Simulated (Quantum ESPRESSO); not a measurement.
# CeMg: which magnetic order is lowest, part 2 of 2

Does CeMg prefer parallel or opposed moments, or none?

Quantum ESPRESSO 7.5; PBE with U = 6 eV on Ce f (atomic projectors); plane waves with SSSP 1.3 efficiency PBE potentials, no spin-orbit coupling.

So far, absolute magnetization (μB): step 2 (start 1: ferro +) 0.753.

## (3) Start 2: antiferro q=(0,1/2,1/2) +−

The cell is doubled to 4 atoms to hold this order. The wavevector q is in fractions of the reciprocal vectors of the crystal's primitive cell, as the cells of these inputs are built from it; moments change sign between cells as cos(2π q·R).

pw.in

```
&CONTROL
  calculation = 'scf'
  prefix = 'pwscf'
  outdir = './tmp'
  pseudo_dir = './pseudo'
  disk_io = 'nowf'
/
&SYSTEM
  ibrav = 0
  nat = 4
  ntyp = 3
  ecutwfc = 50
  ecutrho = 400
  nbnd = 22
  occupations = 'smearing'
  smearing = 'fd'
  degauss = 0.00734986
  nspin = 2
  starting_magnetization(1) = 0.0833
  starting_magnetization(2) = -0.0833
  starting_magnetization(3) = 0
/
&ELECTRONS
  conv_thr = 8d-09
  electron_maxstep = 150
  mixing_beta = 0.3
/
ATOMIC_SPECIES
Ce1   140.1160 Ce.paw.z_12.atompaw.wentzcovitch.v1.2.upf
Ce2   140.1160 Ce.paw.z_12.atompaw.wentzcovitch.v1.2.upf
Mg     24.3050 Mg.pbe-n-kjpaw_psl.0.3.0.UPF
CELL_PARAMETERS angstrom
   3.8980000000    0.0000000000    0.0000000000
   0.0000000000    7.7960000000    0.0000000000
   0.0000000000    3.8980000000    3.8980000000
ATOMIC_POSITIONS crystal
Ce1     0.5000000000    0.0000000000    0.5000000000
Ce2     0.5000000000    0.5000000000    0.5000000000
Mg      0.0000000000    0.0000000000    0.0000000000
Mg      0.0000000000    0.5000000000    0.0000000000
K_POINTS automatic
8 4 8 0 0 0
HUBBARD {atomic}
U Ce1-4f 6.0000
U Ce2-4f 6.0000
```

On the command line:

```sh
$ OMP_NUM_THREADS=1 mpirun -n 2 pw.x -nk 2 -in pw.in > pw.out
```

Log:

```text
[banner, memory and clock lines left out]
Program PWSCF v.7.5 starts

     file Ce.paw.z_12.atompaw.wentzcovitch.v1.2.upf: wavefunction(s)  6S 0P 5D 0D 4F 0F renormalized
     file Ce.paw.z_12.atompaw.wentzcovitch.v1.2.upf: wavefunction(s)  6S 0P 5D 0D 4F 0F renormalized
     file Mg.pbe-n-kjpaw_psl.0.3.0.UPF: wavefunction(s)  3S renormalized
     Message from routine setup:
     using ibrav=0 with symmetry is DISCOURAGED, use correct ibrav instead

     bravais-lattice index     =            0
     lattice parameter (alat)  =       7.3662  a.u.
     unit-cell volume          =     799.3778 (a.u.)^3
     number of atoms/cell      =            4
     number of atomic types    =            3
     number of electrons       =        28.00
     number of Kohn-Sham states=           22
     kinetic-energy cutoff     =      50.0000  Ry
     charge density cutoff     =     400.0000  Ry
     scf convergence threshold =      8.0E-09
     mixing beta               =       0.3000
     number of iterations used =            8  plain     mixing
     Exchange-correlation= SLA  PW   PBX  PBC
                           (   1   4   3   4   0   0   0)
     Hubbard projectors: atomic
     Hubbard parameters of DFT+U (Dudarev formulation) in eV:
     U(Ce1-4f) =  6.0000
     U(Ce2-4f) =  6.0000

     Internal variables: lda_plus_u =T, lda_plus_u_kind = 0

     Internal variables: orbital_resolved =F, hub_pot_fix =F, apply_U = F

     celldm(1)=   7.366152  celldm(2)=   0.000000  celldm(3)=   0.000000
     celldm(4)=   0.000000  celldm(5)=   0.000000  celldm(6)=   0.000000

     crystal axes: (cart. coord. in units of alat)
               a(1) = (   1.000000   0.000000   0.000000 )
               a(2) = (   0.000000   2.000000   0.000000 )
               a(3) = (   0.000000   1.000000   1.000000 )

     reciprocal axes: (cart. coord. in units 2 pi/alat)
               b(1) = (  1.000000  0.000000  0.000000 )
               b(2) = (  0.000000  0.500000 -0.500000 )
               b(3) = (  0.000000  0.000000  1.000000 )

     PseudoPot. # 1 for Ce read from file:
     Ce.paw.z_12.atompaw.wentzcovitch.v1.2.upf
     Pseudo is Projector augmented-wave + core cor, Zval = 12.0

     PseudoPot. # 2 for Ce read from file:
     Ce.paw.z_12.atompaw.wentzcovitch.v1.2.upf
     Pseudo is Projector augmented-wave + core cor, Zval = 12.0

     PseudoPot. # 3 for Mg read from file:
     Mg.pbe-n-kjpaw_psl.0.3.0.UPF
     Pseudo is Projector augmented-wave + core cor, Zval =  2.0

     atomic species   valence    mass     pseudopotential
     Ce1              12.00   140.11600     Ce( 1.00)
     Ce2              12.00   140.11600     Ce( 1.00)
     Mg                2.00    24.30500     Mg( 1.00)

     Starting magnetic structure
     atomic species   magnetization
     Ce1             0.083
     Ce2            -0.083
     Mg              0.000

     16 Sym. Ops., with inversion, found ( 8 have fractional translation)

   Cartesian axes

     site n.     atom                  positions (alat units)
         1        Ce1    tau(   1) = (   0.5000000   0.5000000   0.5000000  )
         2        Ce2    tau(   2) = (   0.5000000   1.5000000   0.5000000  )
         3        Mg     tau(   3) = (   0.0000000   0.0000000   0.0000000  )
         4        Mg     tau(   4) = (   0.0000000   1.0000000   0.0000000  )

     number of k points=    45  Fermi-Dirac smearing, width (Ry)=  0.0073
                       cart. coord. in units 2pi/alat
        k(    1) = (   0.0000000   0.0000000   0.0000000), wk =   0.0039062
        k(    2) = (   0.0000000   0.0000000   0.1250000), wk =   0.0156250
        k(    3) = (   0.0000000   0.0000000   0.2500000), wk =   0.0156250
        k(    4) = (   0.0000000   0.0000000   0.3750000), wk =   0.0156250
        k(    5) = (   0.0000000   0.0000000  -0.5000000), wk =   0.0039062
        [... 40 further k-points ...]

     Dense  grid:   108175 G-vectors     FFT dimensions: (  48,  96,  72)

     Smooth grid:    38165 G-vectors     FFT dimensions: (  36,  72,  48)

     Generating pointlists ...
     new r_m :   0.3572 (alat units)  2.6315 (a.u.) for type    1
     new r_m :   0.3572 (alat units)  2.6315 (a.u.) for type    2
     new r_m :   0.3572 (alat units)  2.6315 (a.u.) for type    3

     Initial potential from superposition of free atoms

     starting charge      27.9842, renormalised to      28.0000

     STARTING HUBBARD OCCUPATIONS:

     =================== HUBBARD OCCUPATIONS ===================
     ------------------------ ATOM    1 ------------------------
     Tr[ns(  1)] (up, down, total) =   1.00000  0.00000  1.00000
     Atomic magnetic moment for atom   1 =   1.00000
     [... lines left out ...]
     ------------------------ ATOM    2 ------------------------
     Tr[ns(  2)] (up, down, total) =   0.00000  1.00000  1.00000
     Atomic magnetic moment for atom   2 =  -1.00000
     [... lines left out ...]
     Number of occupied Hubbard levels =    2.0000

     Atomic wfc used for Hubbard projectors are NOT orthogonalized

     Starting wfcs are   72 randomized atomic wfcs
     Checking if some PAW data can be deallocated...

     Self-consistent Calculation

     iteration #  1     ecut=    50.00 Ry     beta= 0.30
     Davidson diagonalization with overlap
     ethr =  1.00E-02,  avg # of iterations =  2.3

     =================== HUBBARD OCCUPATIONS ===================
     ------------------------ ATOM    1 ------------------------
     Tr[ns(  1)] (up, down, total) =   1.02591  1.91675  2.94266
     Atomic magnetic moment for atom   1 =  -0.89083
     [... lines left out ...]
     ------------------------ ATOM    2 ------------------------
     Tr[ns(  2)] (up, down, total) =   0.04303  0.02816  0.07119
     Atomic magnetic moment for atom   2 =   0.01486
     [... lines left out ...]
     Number of occupied Hubbard levels =    3.0139

     total energy              =   -1027.13466578 Ry
     estimated scf accuracy    <       3.17060370 Ry

     total magnetization       =    -0.92 Bohr mag/cell
     absolute magnetization    =     1.43 Bohr mag/cell

     iteration #  2     ecut=    50.00 Ry     beta= 0.30
     Davidson diagonalization with overlap
     ethr =  1.00E-02,  avg # of iterations =  6.4

     total energy              =   -1027.95346456 Ry
     estimated scf accuracy    <      17.62568058 Ry

     total magnetization       =     1.57 Bohr mag/cell
     absolute magnetization    =     2.30 Bohr mag/cell

     [... further iterations left out ...]

     iteration # 71     ecut=    50.00 Ry     beta= 0.30
     Davidson diagonalization with overlap
     ethr =  5.55E-11,  avg # of iterations =  4.0

     negative rho (up, down):  4.241E-03 4.060E-03

     total energy              =   -1031.11718734 Ry
     estimated scf accuracy    <       0.00000002 Ry

     total magnetization       =    -0.11 Bohr mag/cell
     absolute magnetization    =     2.61 Bohr mag/cell

     iteration # 72     ecut=    50.00 Ry     beta= 0.30
     Davidson diagonalization with overlap
     ethr =  5.55E-11,  avg # of iterations =  3.2

     negative rho (up, down):  4.240E-03 4.060E-03

     Magnetic moment per site  (integrated on atomic sphere of radius R)
     atom   1 (R=0.357)  charge=  9.8459  magn= -1.1480
     atom   2 (R=0.357)  charge=  9.8353  magn=  1.0897
     atom   3 (R=0.357)  charge=  1.3712  magn= -0.0063
     atom   4 (R=0.357)  charge=  1.3712  magn= -0.0063

     End of self-consistent calculation

     =================== HUBBARD OCCUPATIONS ===================
     ------------------------ ATOM    1 ------------------------
     Tr[ns(  1)] (up, down, total) =   0.01573  1.11137  1.12710
     Atomic magnetic moment for atom   1 =  -1.09564
     [... lines left out ...]
     ------------------------ ATOM    2 ------------------------
     Tr[ns(  2)] (up, down, total) =   1.01388  0.01697  1.03085
     Atomic magnetic moment for atom   2 =   0.99691
     [... lines left out ...]
     Number of occupied Hubbard levels =    2.1579

     [... lines left out ...]
     the Fermi energy is     8.2830 ev

!    total energy              =   -1031.11718735 Ry
     total all-electron energy =     -1765.225605 Ry
     estimated scf accuracy    <          1.9E-09 Ry
     smearing contrib. (-TS)   =      -0.01666632 Ry
     internal energy E=F+TS    =   -1031.10052103 Ry

     The total energy is F=E-TS. E is the sum of the following terms:
     one-electron contribution =     -34.72811609 Ry
     hartree contribution      =      31.01395988 Ry
     xc contribution           =     -30.68585164 Ry
     ewald contribution        =    -124.46469379 Ry
     Hubbard energy            =       0.12300261 Ry
     one-center paw contrib.   =    -872.35882200 Ry

     total magnetization       =    -0.11 Bohr mag/cell
     absolute magnetization    =     2.61 Bohr mag/cell

     convergence has been achieved in  72 iterations
```

Elapsed: 11 min, on 2 MPI ranks of AMD EPYC 9R45, shared host; peak memory 1.5 GiB.

Spin moment in the atom's sphere by atom:

| atom | spin moment in the atom's sphere (μB) |
| --- | --- |
| Ce1 | -1.15 |
| Ce2 | 1.09 |
| Mg3 | -0.01 |
| Mg4 | -0.01 |

This step gave:

```
smearing term TS       : 0.2268 eV
magnetization          : -0.106 μB
absolute magnetization : 2.612 μB
final state            : antiferromagnetic
```

## (4) Run 3 (antiferro q=(0,0,1/2) +−)

This order needs a doubled cell of 4 atoms.

pw.in: that of step 3 with these lines changed.

```diff
@@ -33,11 +33,11 @@
    3.8980000000    0.0000000000    0.0000000000
-   0.0000000000    7.7960000000    0.0000000000
-   0.0000000000    3.8980000000    3.8980000000
+   0.0000000000    3.8980000000    0.0000000000
+   0.0000000000    0.0000000000    7.7960000000
 ATOMIC_POSITIONS crystal
-Ce1     0.5000000000    0.0000000000    0.5000000000
-Ce2     0.5000000000    0.5000000000    0.5000000000
+Ce1     0.5000000000    0.5000000000    0.2500000000
+Ce2     0.5000000000    0.5000000000    0.7500000000
 Mg      0.0000000000    0.0000000000    0.0000000000
-Mg      0.0000000000    0.5000000000    0.0000000000
+Mg      0.0000000000    0.0000000000    0.5000000000
 K_POINTS automatic
-8 4 8 0 0 0
+8 8 4 0 0 0
 HUBBARD {atomic}
```

Log:

```text
     [... lines left out ...]
Program PWSCF v.7.5 starts
     [... lines left out ...]
     number of atoms/cell      =            4
     [... lines left out ...]
     number of electrons       =        28.00
     number of Kohn-Sham states=           22
     kinetic-energy cutoff     =      50.0000  Ry
     charge density cutoff     =     400.0000  Ry
     scf convergence threshold =      8.0E-09
     [... lines left out ...]
     16 Sym. Ops., with inversion, found ( 8 have fractional translation)
     [... lines left out ...]
     number of k points=    45  Fermi-Dirac smearing, width (Ry)=  0.0073
     [... lines left out ...]
     iteration #150     ecut=    50.00 Ry     beta= 0.30
     [... lines left out ...]
     estimated scf accuracy    <       0.00000002 Ry
     total magnetization       =     0.91 Bohr mag/cell
     absolute magnetization    =     1.21 Bohr mag/cell
     [... lines left out ...]
     convergence NOT achieved after 150 iterations: stopping
[key lines of the parts left out:]
total energy              =   -1030.95476146 Ry
```

It took 20 min on 2 MPI ranks; peak memory 1.5 GiB.

Residual by cycle:

cycle, log10 residual and a bar from the least value:
```
        1        1.0 ###########################
       15        2.0 ##############################
       28        0.3 ########################
       42       -0.9 ####################
       55       -0.8 ####################
       69       -1.5 ##################
       82       -1.2 ###################
       96       -2.1 ################
      109       -2.8 #############
      123       -4.4 ########
      136       -5.2 #####
      150       -6.6
```

The run stopped without converging, so none of its numbers is a property of the system.

After 150 cycles the residual stands at 2.7e-7, against 0.025 at cycle 76 and a least value of 1.4e-7. The cap of 150 cycles in the input ended the loop.

## (5) Run 4, typed as antiferro q=(1/2,1/2,1/2) +−

This order needs a doubled cell of 4 atoms.

pw.in: that of step 4 with these lines changed.

```diff
@@ -32,12 +32,12 @@
 CELL_PARAMETERS angstrom
-   3.8980000000    0.0000000000    0.0000000000
-   0.0000000000    3.8980000000    0.0000000000
-   0.0000000000    0.0000000000    7.7960000000
+   7.7960000000    0.0000000000    0.0000000000
+   3.8980000000    3.8980000000    0.0000000000
+   3.8980000000    0.0000000000    3.8980000000
 ATOMIC_POSITIONS crystal
-Ce1     0.5000000000    0.5000000000    0.2500000000
-Ce2     0.5000000000    0.5000000000    0.7500000000
+Ce1     0.7500000000    0.5000000000    0.5000000000
+Ce2     0.2500000000    0.5000000000    0.5000000000
 Mg      0.0000000000    0.0000000000    0.0000000000
-Mg      0.0000000000    0.0000000000    0.5000000000
+Mg      0.5000000000    0.0000000000    0.0000000000
 K_POINTS automatic
-8 8 4 0 0 0
+4 8 8 0 0 0
 HUBBARD {atomic}
```

Log:

```text
     [... lines left out ...]
Program PWSCF v.7.5 starts
     [... lines left out ...]
     number of atoms/cell      =            4
     [... lines left out ...]
     number of electrons       =        28.00
     number of Kohn-Sham states=           22
     kinetic-energy cutoff     =      50.0000  Ry
     charge density cutoff     =     400.0000  Ry
     scf convergence threshold =      8.0E-09
     [... lines left out ...]
     48 Sym. Ops., with inversion, found (24 have fractional translation)
     [... lines left out ...]
     number of k points=    19  Fermi-Dirac smearing, width (Ry)=  0.0073
     [... lines left out ...]
     iteration # 82     ecut=    50.00 Ry     beta= 0.30
     [... lines left out ...]
     Magnetic moment per site  (integrated on atomic sphere of radius R)
     atom   1 (R=0.179)  charge=  9.7889  magn=  0.8715
     atom   2 (R=0.179)  charge=  9.7694  magn=  0.2938
     atom   3 (R=0.179)  charge=  1.3634  magn=  0.0131
     atom   4 (R=0.179)  charge=  1.3634  magn=  0.0131
     [... lines left out ...]
     Tr[ns(  1)] (up, down, total) =   0.89679  0.01896  0.91575
     [... lines left out ...]
     Tr[ns(  2)] (up, down, total) =   0.54170  0.23044  0.77213
     [... lines left out ...]
     the Fermi energy is     8.2829 ev
!    total energy              =   -1030.96371572 Ry
     [... lines left out ...]
     estimated scf accuracy    <          6.1E-09 Ry
     smearing contrib. (-TS)   =      -0.03005104 Ry
     [... lines left out ...]
     total magnetization       =     1.34 Bohr mag/cell
     absolute magnetization    =     1.40 Bohr mag/cell
     convergence has been achieved in  82 iterations
```

Wall time 8.9 min (2 MPI ranks); peak memory 1.4 GiB.

Read from the output:

| Property | Result |
| --- | --- |
| smearing term TS | 0.4089 eV |
| magnetization | 1.339 μB |
| absolute magnetization | 1.403 μB |
| final state | ferromagnetic |
| largest moment | 0.8715 μB |

The typed signs were not kept.

## (6) Run 5, typed as no spin polarisation

pw.in

```
&CONTROL
  calculation = 'scf'
  prefix = 'pwscf'
  outdir = './tmp'
  pseudo_dir = './pseudo'
  disk_io = 'nowf'
/
&SYSTEM
  ibrav = 0
  nat = 2
  ntyp = 2
  ecutwfc = 50
  ecutrho = 400
  nbnd = 13
  occupations = 'smearing'
  smearing = 'fd'
  degauss = 0.00734986
/
&ELECTRONS
  conv_thr = 4d-09
  electron_maxstep = 150
  mixing_beta = 0.3
/
ATOMIC_SPECIES
Ce    140.1160 Ce.paw.z_12.atompaw.wentzcovitch.v1.2.upf
Mg     24.3050 Mg.pbe-n-kjpaw_psl.0.3.0.UPF
CELL_PARAMETERS angstrom
   3.8980000000    0.0000000000    0.0000000000
   0.0000000000    3.8980000000    0.0000000000
   0.0000000000    0.0000000000    3.8980000000
ATOMIC_POSITIONS crystal
Ce      0.5000000000    0.5000000000    0.5000000000
Mg      0.0000000000    0.0000000000    0.0000000000
K_POINTS automatic
8 8 8 0 0 0
HUBBARD {atomic}
U Ce-4f 6.0000
```

Log:

```text
     [... lines left out ...]
Program PWSCF v.7.5 starts
     [... lines left out ...]
     number of atoms/cell      =            2
     [... lines left out ...]
     number of electrons       =        14.00
     number of Kohn-Sham states=           13
     kinetic-energy cutoff     =      50.0000  Ry
     charge density cutoff     =     400.0000  Ry
     scf convergence threshold =      4.0E-09
     [... lines left out ...]
     48 Sym. Ops., with inversion, found
     [... lines left out ...]
     number of k points=    35  Fermi-Dirac smearing, width (Ry)=  0.0073
     [... lines left out ...]
     iteration # 40     ecut=    50.00 Ry     beta= 0.30
     [... lines left out ...]
     Tr[ns(  1)] =   0.70942
     [... lines left out ...]
     the Fermi energy is     8.2684 ev
!    total energy              =    -515.46652530 Ry
     [... lines left out ...]
     estimated scf accuracy    <          3.3E-09 Ry
     smearing contrib. (-TS)   =      -0.01547287 Ry
     [... lines left out ...]
     convergence has been achieved in  40 iterations
```

The job ended after 53 s (2 MPI ranks; peak memory 0.68 GiB; 1.8 min of CPU time).

This step gave:

| Item | Value |
| --- | --- |
| smearing term TS | 0.2105 eV |
| final state | non-magnetic (no spin polarisation) |

## (7) Ranking

An order is kept where moments of 0.15 μB or more survive with the typed signs; meshes match where a doubled cell samples the same k points as the first cell.

Orders:

```
                       start        final state  typed order kept  energy over the lowest (meV a seeded atom)  largest site moment (μB)  net moment (μB a cell of the first run)  mesh matched  CPU time (s)
                     ferro +      ferromagnetic               yes                                        1244                    0.6653                                   0.7533           yes           155
  antiferro q=(0,1/2,1/2) +-  antiferromagnetic               yes                                           0                     1.148                                  0.05307           yes          1356
antiferro q=(1/2,1/2,1/2) +-      ferromagnetic                no                                        1044                    0.8715                                   0.6696           yes          1068
        no spin polarisation       non-magnetic                 -                                        1253                         0                                        0           yes         105.8
```

## (8) Fillings of the first corrected shells

| start | type | spin | occupation numbers |
| --- | --- | --- | --- |
| ferro + | Ce | up | 0.094 0.095 0.095 0.095 0.096 0.096 0.096 |
| ferro + | Ce | down | 0.001 0.002 0.002 0.002 0.008 0.008 0.008 |
| antiferro q=(0,1/2,1/2) +- | Ce1 | up | 0.001 0.001 0.001 0.001 0.003 0.003 0.004 |
| antiferro q=(0,1/2,1/2) +- | Ce1 | down | 0.001 0.001 0.003 0.003 0.004 0.550 0.550 |
| antiferro q=(0,1/2,1/2) +- | Ce2 | up | 0.001 0.002 0.002 0.004 0.004 0.004 0.997 |
| antiferro q=(0,1/2,1/2) +- | Ce2 | down | 0.001 0.001 0.002 0.002 0.004 0.004 0.004 |
| antiferro q=(1/2,1/2,1/2) +- | Ce1 | up | 0.001 0.002 0.002 0.002 0.297 0.297 0.297 |
| antiferro q=(1/2,1/2,1/2) +- | Ce1 | down | 0.001 0.002 0.002 0.002 0.004 0.004 0.004 |
| antiferro q=(1/2,1/2,1/2) +- | Ce2 | up | 0.001 0.002 0.002 0.002 0.178 0.178 0.178 |
| antiferro q=(1/2,1/2,1/2) +- | Ce2 | down | 0.002 0.002 0.002 0.006 0.006 0.006 0.208 |

## (9) What came out

| Quantity | Value |
| --- | --- |
| moments, largest by run | 0.665, 1.15, 0.871, 0 μB |
| spread of the energies of the runs with moments | 1244 meV a seeded atom |

Under a U these runs seem to end in unlike orbital states: the fillings of their corrected shells differ, or their energies lie too far apart for exchange alone. The differences are then no exchange energies, and the ranking says little of the magnetic order. Seeding all runs from one set of occupation matrices is the usual remedy. Open 4f shells have many stationary orbital fillings, so the state need not be the lowest, and spin-only moments miss the orbital part. Energies are free energies at an electronic temperature of 1160 K, which lowers moments and differences where the moments are itinerant. Degenerate orbitals of a corrected shell are partly filled. Whether a state of lower symmetry lies under this one was not tested; under a U it often does.

[Logs and program files are shortened in this print: banners, set-up blocks, solver, clock and traceback lines can be left out without a mark of their own.]

[Logs are printed without paths, hosts, clocks, repeated set-up lines and the standing remarks that a program may print on its own settings, such as how far it seeks lower states.]

[Hosts, paths, dates, database ids (printed as entryN), source tags and the programs' standing remarks are cut or masked in the printed files.]

[Where a cell is said to come from a database of computed structures, the database is the Materials Project.]
